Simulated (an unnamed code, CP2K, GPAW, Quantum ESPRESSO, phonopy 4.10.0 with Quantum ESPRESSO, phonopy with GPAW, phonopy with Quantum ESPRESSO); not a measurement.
**N (P6_3/mmc): bases and programs for finite displacements**

Wanted: supercells of N (P6_3/mmc) of one size, with several sources of forces.

Calculated with Quantum ESPRESSO 7.5; DFT LDA, scalar-relativistic, plane waves, JTH PAW pseudopotentials (first level).

### Step 1. Starting point

Symmetry: P6_3/mmc, No. 194, hexagonal system. The conventional cell has a = 2.519 Å, b = 2.519 Å, c = 2.446 Å, α = 90.00°, β = 90.00°, γ = 120.00°. Nearest to N lie 6 N at 1.90 Å.

As a file:

```cif
data_structure
_symmetry_space_group_name_H-M 'P6_3/mmc'
_symmetry_Int_Tables_number 194
_cell_length_a 2.5195
_cell_length_b 2.5195
_cell_length_c 2.4460
_cell_angle_alpha 90.000
_cell_angle_beta 90.000
_cell_angle_gamma 120.000
_cell_volume 13.45
loop_
_atom_site_label
_atom_site_type_symbol
_atom_site_symmetry_multiplicity
_atom_site_Wyckoff_symbol
_atom_site_fract_x
_atom_site_fract_y
_atom_site_fract_z
_atom_site_occupancy
N1 N 2 d 0.66667 0.33333 0.25000 1
```

### Step 2. A first look

A cheap run with smearing and empty bands tells whether the crystal has a gap, which sets the smearing width and the k meshes later on.

This step: DFT LDA, scalar-relativistic, plane waves, PAW; PAW set soft_1 (unnamed code).

File input.yaml:

```yaml
crystal:
  lattice:
    - [2.51947379, 0.0, 0.0]
    - [-1.25973689, 2.18192831, 0.0]
    - [0.0, 0.0, 2.446002]
  atoms:
    - { symbol: "N", position: [0.66666667, 0.33333333, 0.25] }
    - { symbol: "N", position: [0.33333333, 0.66666667, 0.75] }
kpoints:
  mp_grid: { grid: [9, 9, 8] }
hamiltonian:
  xc: lda
  pseudopotentials: { kind: paw, paw: { folder: soft_1 }, xc_functional: pbe }
scf:
  occupations: { method: gaussian, width: 0.1 }
output:
  forces: true
  stress: true
  eigenvalues: true
```

Started as:

```console
$ dft run input.yaml --threads 4 --pin off --max-ram 9216MiB --backend cpu --events-out ev --progress --plain --runs-dir out
```

Numbers of over 12 decimals in the logs are rounded to 6 here.

The program printed:

```text
Engine: dft, aarch64-unknown-linux-gnu
Pseudopotentials: kind: paw
Pseudopotential: N, paw, valence charge 5, recommended cutoff 420 eV (normal), soft_1/N.paw
Functional definition: SPW92
  exchange = slater_x
  correlation = pw_c
Crystal: 2 atoms, lattice volume = 13.446 Å³
Basis set: ecut = 420 eV, 255 PW (Γ)
Bands: 9, of which v1, the nominal top of the filled ones, is band 5 counted from 1 (4 counted from 0)
Symmetry: 24 space group operations
Space group: P63/mmc (ITA 194), of the structure as read, at distance tolerance 2.4e-5 Å
k-points: 60 of 648
Non-local potential: N, projectors of the file, l = 0: 2, l = 1: 2, l = 2: 1
PAW form: soft (Blöchl's): semilocal exchange-correlation on the pseudo side does not see the compensation charge
PAW frozen core: N, regenerated for the run's functional, and the local potential with it (the file was generated under x = pbe(κ = 0.804, μ = 0.219515), c = pbe(β = 0.066725))
[...]
E_core_change = 0.160088  (= ΣΔE_core)
  E_smearing   = -0.004406  (= −TS)
  E_closure    = -0.000000  (closes the sum)
  Σ components = -740.843923   (vs F -740.843923, Δ=0.00e0)
--- Forces (eV/Å), atoms counted from 1 ---
  atom   1  N     -0.00000000     0.00000000     0.00000000
  atom   2  N      0.00000000    -0.00000000    -0.00000000
  max |Σ_I F_I| component: 0.00e0 eV/Å
--- Stress (GPa, compression-positive) ---
       -3.948305      -0.000000       0.000000
       -0.000000      -3.948305       0.000000
        0.000000       0.000000     -15.818402
  P = ⅓ Tr σ = -7.9050 GPa (-79.050 kbar)
--- Band table (eV; the first three rows and the last of 60) ---
  k-point 0: bands = ["-11.9402", "4.6468", "5.1618", "7.6298", "7.6298", "12.7844", "12.7844", "16.0659", "24.3428"]
  k-point 1: bands = ["-11.6233", "1.8841", "7.3590", "7.8527", "7.8527", "12.6777", "12.6777", "15.7181", "25.5307"]
  k-point 2: bands = ["-10.6777", "-1.3121", "8.4916", "8.4916", "9.1934", "12.3022", "12.3022", "14.7864", "28.4979"]
  k-point 59: bands = ["-2.2406", "-2.2406", "1.4417", "1.4417", "6.0589", "6.0589", "15.9495", "15.9495", "30.3002"]
[key lines of the parts left out:]
SCF converged after 6 iterations
Free energy (F): -740.843923 eV
Fermi energy:    9.978527 eV
```

The job ended after 0.76 s (4 threads of Arm Neoverse V2, shared host; peak memory 0.22 GiB; 1.1 s of CPU time).

Worked out from the results:

```
pressure          : -7.905 GPa
volume per atom   : 6.723 Å³
gap on the k-mesh : 0 eV
```

No gap opens on this mesh, so smearing is kept; the start stands at -7.9 GPa.

### Step 3. The level's own cell, Quantum ESPRESSO LDA

A level has its own equilibrium cell, which is sought here; levels that aren't relaxed below take the first one's cell. Plane waves with JTH PAW potentials: the basis doesn't move with the atoms and converges with the cutoff.

This step: DFT LDA, scalar-relativistic, plane waves, JTH PAW pseudopotentials (Quantum ESPRESSO 7.5).

File relax.py:

```python
import os
import numpy as np
from ase.io import read, write
from ase.calculators.espresso import Espresso, EspressoProfile
from ase.constraints import FixSymmetry
from ase.optimize import BFGS
from ase.filters import FrechetCellFilter

def calculator(label):
    return Espresso(profile=EspressoProfile(command='mpirun -n 4 pw.x -nk 4', pseudo_dir=os.path.abspath('pseudo')), directory=label,
                    pseudopotentials={'N': 'N.upf'}, kpts=(18, 18, 18),
                    input_data=dict(ecutwfc=68.0, ecutrho=340.0, occupations='smearing', smearing='fd', degauss=0.00735, conv_thr=1e-10,
                                    mixing_beta=0.7, electron_maxstep=200, tprnfor=True, tstress=True))

atoms = read('POSCAR')
atoms.set_constraint(FixSymmetry(atoms, symprec=1e-3))
atoms.calc = calculator('relax')
opt = BFGS(FrechetCellFilter(atoms), trajectory='relax.traj')
if not opt.run(fmax=0.002, steps=80):
    raise RuntimeError('relaxation not converged')
print('cell', atoms.cell.cellpar().round(4), 'volume per atom', round(atoms.get_volume() / len(atoms), 4))
```

File POSCAR:

```
N 
 1.0000000000000000
     2.5194737900000002    0.0000000000000000    0.0000000000000000
    -1.2597368900000001    2.1819283100000000    0.0000000000000000
     0.0000000000000000    0.0000000000000000    2.4460020000000000
 N  
   2
Direct
  0.6666666699999999  0.3333333300000000  0.2500000000000000
  0.3333333299999999  0.6666666700000000  0.7500000000000000
```

Started as:

```console
$ python relax.py
```

The program printed:

```text
[clock times left out]
Step          Energy          fmax
BFGS:    0     -739.845942        0.713707
BFGS:    1     -739.852592        0.534817
BFGS:    2     -739.860777        0.056149
BFGS:    3     -739.860906        0.047603
BFGS:    4     -739.860993        0.016938
BFGS:    5     -739.860957        0.007581
BFGS:    6     -739.860941        0.001122
cell [  2.5017   2.5017   2.398   90.      90.     120.    ] volume per atom 6.4985
```

Relaxation path:

| step | energy less that of the first step (eV) | volume (Å³) |
| --- | --- | --- |
| 1 | 0.0000 | 13.45 |
| 2 | -0.0066 | 13.35 |
| 3 | -0.0148 | 13.04 |
| 4 | -0.0150 | 13.04 |
| 5 | -0.0151 | 13.02 |
| 6 | -0.0150 | 13.00 |
| 7 | -0.0150 | 13.00 |

| conventional cell, symmetrised | before | after | change |
| --- | --- | --- | --- |
| a (Å) | 2.519 | 2.502 | -0.7 % |
| b (Å) | 2.519 | 2.502 | -0.7 % |
| c (Å) | 2.446 | 2.398 | -2.0 % |
| volume (Å³/atom) | 6.72 | 6.50 | -3.3 % |

Final coordinates:

```xyz
2
Lattice="2.5017 0.0000 0.0000 -1.2508 2.1665 0.0000 0.0000 0.0000 2.3980" Properties=species:S:1:pos:R:3 pbc="T T T"
N     1.2508    0.7222    0.5995
N     0.0000    1.4443    1.7985
```

Worked out from the results:

```
volume per atom : 6.499 Å³
```

The cutoff is raised for this step, since the stress converges more slowly than the forces and a low one would shrink the cell.

### Step 4. Displaced cells, Quantum ESPRESSO LDA (own cell)

Moving one atom of a 2×2×2 supercell by 0.01 Å and reading all forces gives a row of force constants; symmetry keeps the number of cells small.

File forces.py:

```python
import os
import numpy as np
from ase.io import read, write
from ase.calculators.espresso import Espresso, EspressoProfile
from glob import glob

def calculator(label):
    return Espresso(profile=EspressoProfile(command='mpirun -n 4 pw.x -nk 4', pseudo_dir=os.path.abspath('pseudo')), directory=label,
                    pseudopotentials={'N': 'N.upf'}, kpts=(8, 8, 8),
                    input_data=dict(ecutwfc=50.0, ecutrho=250.0, occupations='smearing', smearing='fd', degauss=0.00735, conv_thr=1e-10,
                                    mixing_beta=0.7, electron_maxstep=200, tprnfor=True, tstress=False))

forces = []
for name in sorted(glob('POSCAR-*')):
    atoms = read(name, format='vasp')
    atoms.calc = calculator(name.replace('POSCAR', 'disp'))
    forces.append(atoms.get_forces())
    print(name, 'energy', round(atoms.get_potential_energy(), 6), 'eV  largest force', round(float(abs(forces[-1]).max()), 5), 'eV/A', flush=True)
np.save('forces.npy', np.array(forces))
```

File POSCAR:

```
N 
 1.0000000000000000
     2.5016851795204889    0.0000000000000000    0.0000000000000000
    -1.2508425897602444    2.1665229177357772    0.0000000000000000
     0.0000000000000000    0.0000000000000000    2.3979890000000004
 N  
   2
Direct
  0.6666666666666665  0.3333333333333333  0.2500000000000000
  0.3333333333333333  0.6666666666666665  0.7500000000000000
```

File displace.py:

```python
import phonopy
from phonopy.interface.calculator import read_crystal_structure, write_supercells_with_displacements

cell, info = read_crystal_structure('POSCAR', interface_mode='vasp')
ph = phonopy.Phonopy(cell, supercell_matrix=[2, 2, 2], primitive_matrix='P')
ph.generate_displacements(distance=0.01)
write_supercells_with_displacements('vasp', ph.supercell, ph.supercells_with_displacements)
ph.save('phonopy_disp.yaml')
print(len(ph.supercells_with_displacements), 'displaced supercells of', len(ph.supercell), 'atoms')
```

Started as:

```console
$ python displace.py
$ python forces.py
```

The program printed:

```text
POSCAR-001 energy -5918.799123 eV  largest force 0.06984 eV/A
```

The largest force component is 0.070 eV/Å. The forces are taken at 50 Ry, well under the cutoff of the relaxation, so they carry a larger basis error.

### Step 5. Force constants by phonopy, Quantum ESPRESSO LDA (own cell)

Forces over shifts give the constants, symmetry fills in the rest, and the drift of the forces is removed so that the acoustic modes vanish at Γ. Only wavevectors that fit the supercell are exact.

File phonons.py:

```python
import numpy as np
import phonopy

ph = phonopy.load('phonopy_disp.yaml', produce_fc=False, is_nac=False)
f = np.load('forces.npy')
ph.forces = f - f.mean(axis=1, keepdims=True)
ph.produce_force_constants()
ph.symmetrize_force_constants()
ph.run_mesh([2, 2, 2], is_gamma_center=True)
for q, w, x in zip(ph.mesh.qpoints, ph.mesh.weights, ph.mesh.frequencies):
    print('q', np.round(q, 4), 'weight', w, 'THz', np.round(x, 3))
ph.run_mesh([15, 15, 15], is_gamma_center=True)
ph.run_thermal_properties(temperatures=[100, 300], cutoff_frequency=0.05)
for t, F, S, C in zip(*ph.thermal_properties.thermal_properties):
    print(f'T {t:.0f} K  F {F:.3f} kJ/mol  S {S:.3f} J/K/mol  Cv {C:.3f} J/K/mol')
```

Started as:

```console
$ python phonons.py
```

The program printed:

```text
q [0. 0. 0.] weight 1 THz [-34.562 -13.443 -13.443  -0.      0.      0.   ]
q [-0.5  0.   0. ] weight 3 THz [-20.753 -18.298  -8.309   9.795  13.698  17.842]
q [ 0.   0.  -0.5] weight 1 THz [-8.027 -8.027 -8.027 -8.027 20.787 20.787]
q [-0.5  0.  -0.5] weight 3 THz [-19.522 -19.522  -2.206  -2.206  16.533  16.533]
T 100 K  F 6.784 kJ/mol  S 2.557 J/K/mol  Cv 4.739 J/K/mol
T 300 K  F 5.133 kJ/mol  S 14.154 J/K/mol  Cv 16.838 J/K/mol
```

Worked out from the results:

```
share of modes beyond 3i cm⁻¹ on the dense interpolated mesh       : 0.5307
lowest frequency on the path                                       : -1153 cm⁻¹
highest optical zone-centre mode (no LO-TO term)                   : -448.4 cm⁻¹
lowest optical zone-centre mode                                    : -1153 cm⁻¹
lowest mode on the q mesh (acoustic ones at the zone centre apart) : -1153 cm⁻¹
```

No LO-TO term; unit eigenvectors of the mass-weighted matrix. Modes at Γ (negative means imaginary):

| mode | frequency (cm⁻¹) |
| --- | --- |
| 1 | -1152.9 |
| 2 | -448.4 |
| 3 | -448.4 |
| 4 | 0.0 |
| 5 | 0.0 |
| 6 | 0.0 |

Displacements in mode 1 (-1152.9 cm⁻¹), the largest set to 1:
```
N1   0.00  0.00  1.00
N2   0.00  0.00 -1.00
```

Displacements in mode 3 (-448.4 cm⁻¹), the largest set to 1:
```
N1   0.00  1.00  0.00
N2   0.00 -1.00  0.00
```

Frequencies (cm⁻¹) at each irreducible wavevector; negative means imaginary. Frequencies by wavevector:

| q (fractions) | star | mode 1 | mode 2 | mode 3 | mode 4 | mode 5 | mode 6 |
| --- | --- | --- | --- | --- | --- | --- | --- |
| 0 0 0 | 1 | -1153 | -448.4 | -448.4 | 0 | 0 | 0 |
| -0.5 0 0 | 3 | -692.2 | -610.3 | -277.2 | 326.7 | 456.9 | 595.1 |
| 0 0 -0.5 | 1 | -267.8 | -267.8 | -267.8 | -267.8 | 693.4 | 693.4 |
| -0.5 0 -0.5 | 3 | -651.2 | -651.2 | -73.58 | -73.58 | 551.5 | 551.5 |

Phonopy, no LO-TO term. Phonon branches along the path, in cm⁻¹:

| point | branch 1 | branch 2 | branch 3 | branch 4 | branch 5 | branch 6 |
| --- | --- | --- | --- | --- | --- | --- |
| Γ | -1153 | -448 | -448 | 0 | 0 | 0 |
| halfway | -978 | -541 | -148 | 122 | 243 | 450 |
| M | -692 | -610 | -277 | 327 | 457 | 595 |
| halfway | -636 | -522 | -328 | 351 | 387 | 581 |
| K | -479 | -479 | -372 | 310 | 310 | 575 |
| halfway | -925 | -508 | -264 | 100 | 407 | 445 |
| Γ | -1153 | -448 | -448 | 0 | 0 | 0 |
| halfway | -750 | -396 | -396 | -123 | -123 | 615 |
| A | -268 | -268 | -268 | -268 | 693 | 693 |
| halfway | -445 | -445 | -196 | -196 | 586 | 586 |
| L | -651 | -651 | -74 | -74 | 552 | 552 |
| halfway | -676 | -676 | 74 | 74 | 547 | 547 |
| H | -703 | -703 | 125 | 125 | 543 | 543 |
| halfway | -499 | -499 | -166 | -166 | 570 | 570 |
| A | -268 | -268 | -268 | -268 | 693 | 693 |
| jump to L | -651 | -651 | -74 | -74 | 552 | 552 |
| halfway | -680 | -488 | -466 | 317 | 459 | 594 |
| M | -692 | -610 | -277 | 327 | 457 | 595 |
| jump to H | -703 | -703 | 125 | 125 | 543 | 543 |
| halfway | -620 | -620 | -331 | 467 | 467 | 471 |
| K | -479 | -479 | -372 | 310 | 310 | 575 |

The phonon branches as a text plot (rows in cm⁻¹):

```
    719 |                       ***                 *
    640 |                      * * **             **
    560 |    *********        *      *************   ********  **
    480 |   *  **    ***                             ******  **
    401 |     *  *  *  **                                    ***
    321 |  * *******    *    *                        ***** *   *
    241 | * *       *    *  *   *                    *     *
    162 | ***           ***                 *
     82 |***         * * **               ** **
      2 |*                 *
    -77 |    *              ***        ***     *           *
   -157 |   *         *        **    **         *
   -237 |     **     * *         ****            *****      *
   -316 |  *    **      *       ** *              **     **  **
   -396 | *       ***    **  ***    *            *    * *      **
   -476 |***      ** ********        *          *      *        *
   -555 |   **   ** *          *      *               * **    **
   -635 |     ****                     ****   **     *    *  *
   -715 |     ***    *                     ***        *******
   -794 |             *
   -874 |    *                *
   -954 |   *          **
  -1033 |  *                 *
  -1113 |**              ****
         Γ     M   K       Γ     A      L   H      A|L   M|H    K
```

The thermal lines of the log leave the imaginary modes out and are not taken as results.

The lowest mode on the 2×2×2 mesh, acoustic ones at Γ apart, is imaginary, 1153i cm⁻¹.

### Step 6. Relaxing the cell, CP2K LDA DZVP-MOLOPT-SR-GTH

A level has its own equilibrium cell, which is sought here; levels that aren't relaxed below take the first one's cell. Gaussian orbitals (DZVP-MOLOPT-SR-GTH) carry the states and a plane-wave grid the density; both limit the forces.

This step: DFT LDA, Gaussian and plane waves, DZVP-MOLOPT-SR-GTH basis, GTH pseudopotentials (CP2K 2026.2).

File relax.py:

```python
import os
import numpy as np
from ase.io import read, write
from ase.units import Rydberg
from ase.calculators.cp2k import CP2K
from ase.constraints import FixSymmetry
from ase.optimize import BFGS
from ase.filters import FrechetCellFilter

INP = '''&FORCE_EVAL
 &DFT
  &XC
   &XC_FUNCTIONAL PADE
   &END
  &END
  &MGRID
   REL_CUTOFF 60
  &END
  &QS
   EPS_DEFAULT 1E-12
  &END
  &KPOINTS
   SCHEME MONKHORST-PACK 22 22 18
   GAMMA_CENTERED T
  &END
  &SCF
   EPS_SCF 2E-8
   SCF_GUESS ATOMIC
   ADDED_MOS 8
   &DIAGONALIZATION
   &END
   &MIXING
    METHOD BROYDEN_MIXING
    ALPHA 0.2
    NBUFFER 10
   &END
   &SMEAR
    METHOD FERMI_DIRAC
    ELECTRONIC_TEMPERATURE 1160
   &END
  &END
 &END
&END'''

def calculator(label):
    return CP2K(command='mpirun -n 4 cp2k.psmp -s', label=label, xc=None, basis_set='DZVP-MOLOPT-SR-GTH', basis_set_file='BASIS_MOLOPT',
                potential_file='GTH_POTENTIALS', pseudo_potential='GTH-PADE', cutoff=1200 * Rydberg, max_scf=200,
                stress_tensor=True, print_level='MEDIUM', inp=INP)

atoms = read('POSCAR')
atoms.set_constraint(FixSymmetry(atoms, symprec=1e-3))
atoms.calc = calculator('relax')
opt = BFGS(FrechetCellFilter(atoms), trajectory='relax.traj')
if not opt.run(fmax=0.002, steps=80):
    raise RuntimeError('relaxation not converged')
print('cell', atoms.cell.cellpar().round(4), 'volume per atom', round(atoms.get_volume() / len(atoms), 4))
```

POSCAR is that of step 4.

Started as:

```console
$ python relax.py
```

The program printed:

```text

```

The run was cut off at its time limit.

The time allotted to this level ran out, so this level gives no phonons.

### Step 7. Forces on displaced supercells, GPAW LDA

A uniform real-space grid takes the place of plane waves; its spacing sets the accuracy.

This step: DFT LDA, scalar-relativistic, real-space grid, GPAW PAW setups (GPAW 26.7.0).

File forces.py:

```python
import os
import numpy as np
from ase.io import read, write
from gpaw import GPAW, FermiDirac
from glob import glob
from ase.parallel import parprint, world

def calculator(label):
    return GPAW(mode='fd', h=0.14, xc='LDA', kpts={'size': (9, 9, 8), 'gamma': True}, occupations=FermiDirac(0.1),
                convergence={'forces': 1e-4, 'density': 1e-6}, maxiter=200, txt=label + '.txt')

forces = []
for name in sorted(glob('POSCAR-*')):
    atoms = read(name, format='vasp')
    atoms.calc = calculator(name.replace('POSCAR', 'disp'))
    forces.append(atoms.get_forces())
    parprint(name, 'energy', round(atoms.get_potential_energy(), 6), 'eV  largest force', round(float(abs(forces[-1]).max()), 5), 'eV/A', flush=True)
if world.rank == 0:
    np.save('forces.npy', np.array(forces))
```

POSCAR is that of step 6.

displace.py is that of step 4.

Started as:

```console
$ python displace.py
$ mpirun -n 4 gpaw python forces.py
```

The program printed:

```text
signal 9 (Killed).
```

The run ended with an error: “signal 9 (Killed)”.

The program stopped before it gave forces, so this level gives no phonons.

### Step 8. Displaced cells, GPAW LDA dzp

Atomic orbitals (dzp) on a grid make a smaller and less complete basis than plane waves.

This step: DFT LDA, scalar-relativistic, numerical atomic orbitals (dzp), GPAW PAW setups (GPAW 26.7.0).

Changes to forces.py since step 7:

```diff
@@ -8,4 +8,4 @@
 def calculator(label):
-    return GPAW(mode='fd', h=0.14, xc='LDA', kpts={'size': (9, 9, 8), 'gamma': True}, occupations=FermiDirac(0.1),
-                convergence={'forces': 1e-4, 'density': 1e-6}, maxiter=200, txt=label + '.txt')
+    return GPAW(mode='lcao', basis='dzp', h=0.14, xc='LDA', kpts={'size': (9, 9, 8), 'gamma': True},
+                occupations=FermiDirac(0.1), convergence={'density': 1e-7}, maxiter=200, txt=label + '.txt')
```

POSCAR is that of step 7.

displace.py is that of step 7.

The program printed:

```text
POSCAR-001 energy -89.496588 eV  largest force 0.07224 eV/A
```

Worked out from the results:

```yaml
net_force_left_over_by_displaced_cell: 0.01707 eV/Å
```

The largest force component is 0.072 eV/Å. The forces don't sum to zero: up to 0.017 eV/Å is left over, a ripple of the grid that the frequencies inherit.

(Part 1 of 2 ends here.)

[Host names and launcher messages were left out of these logs when they were recorded.]

[Logs are printed without paths, hosts, clocks, repeated set-up lines and the standing remarks that a program may print on its own settings, such as how far it seeks lower states.]

[Hosts, paths, dates, database ids (printed as entryN), source tags and the programs' standing remarks are cut or masked in the printed files.]
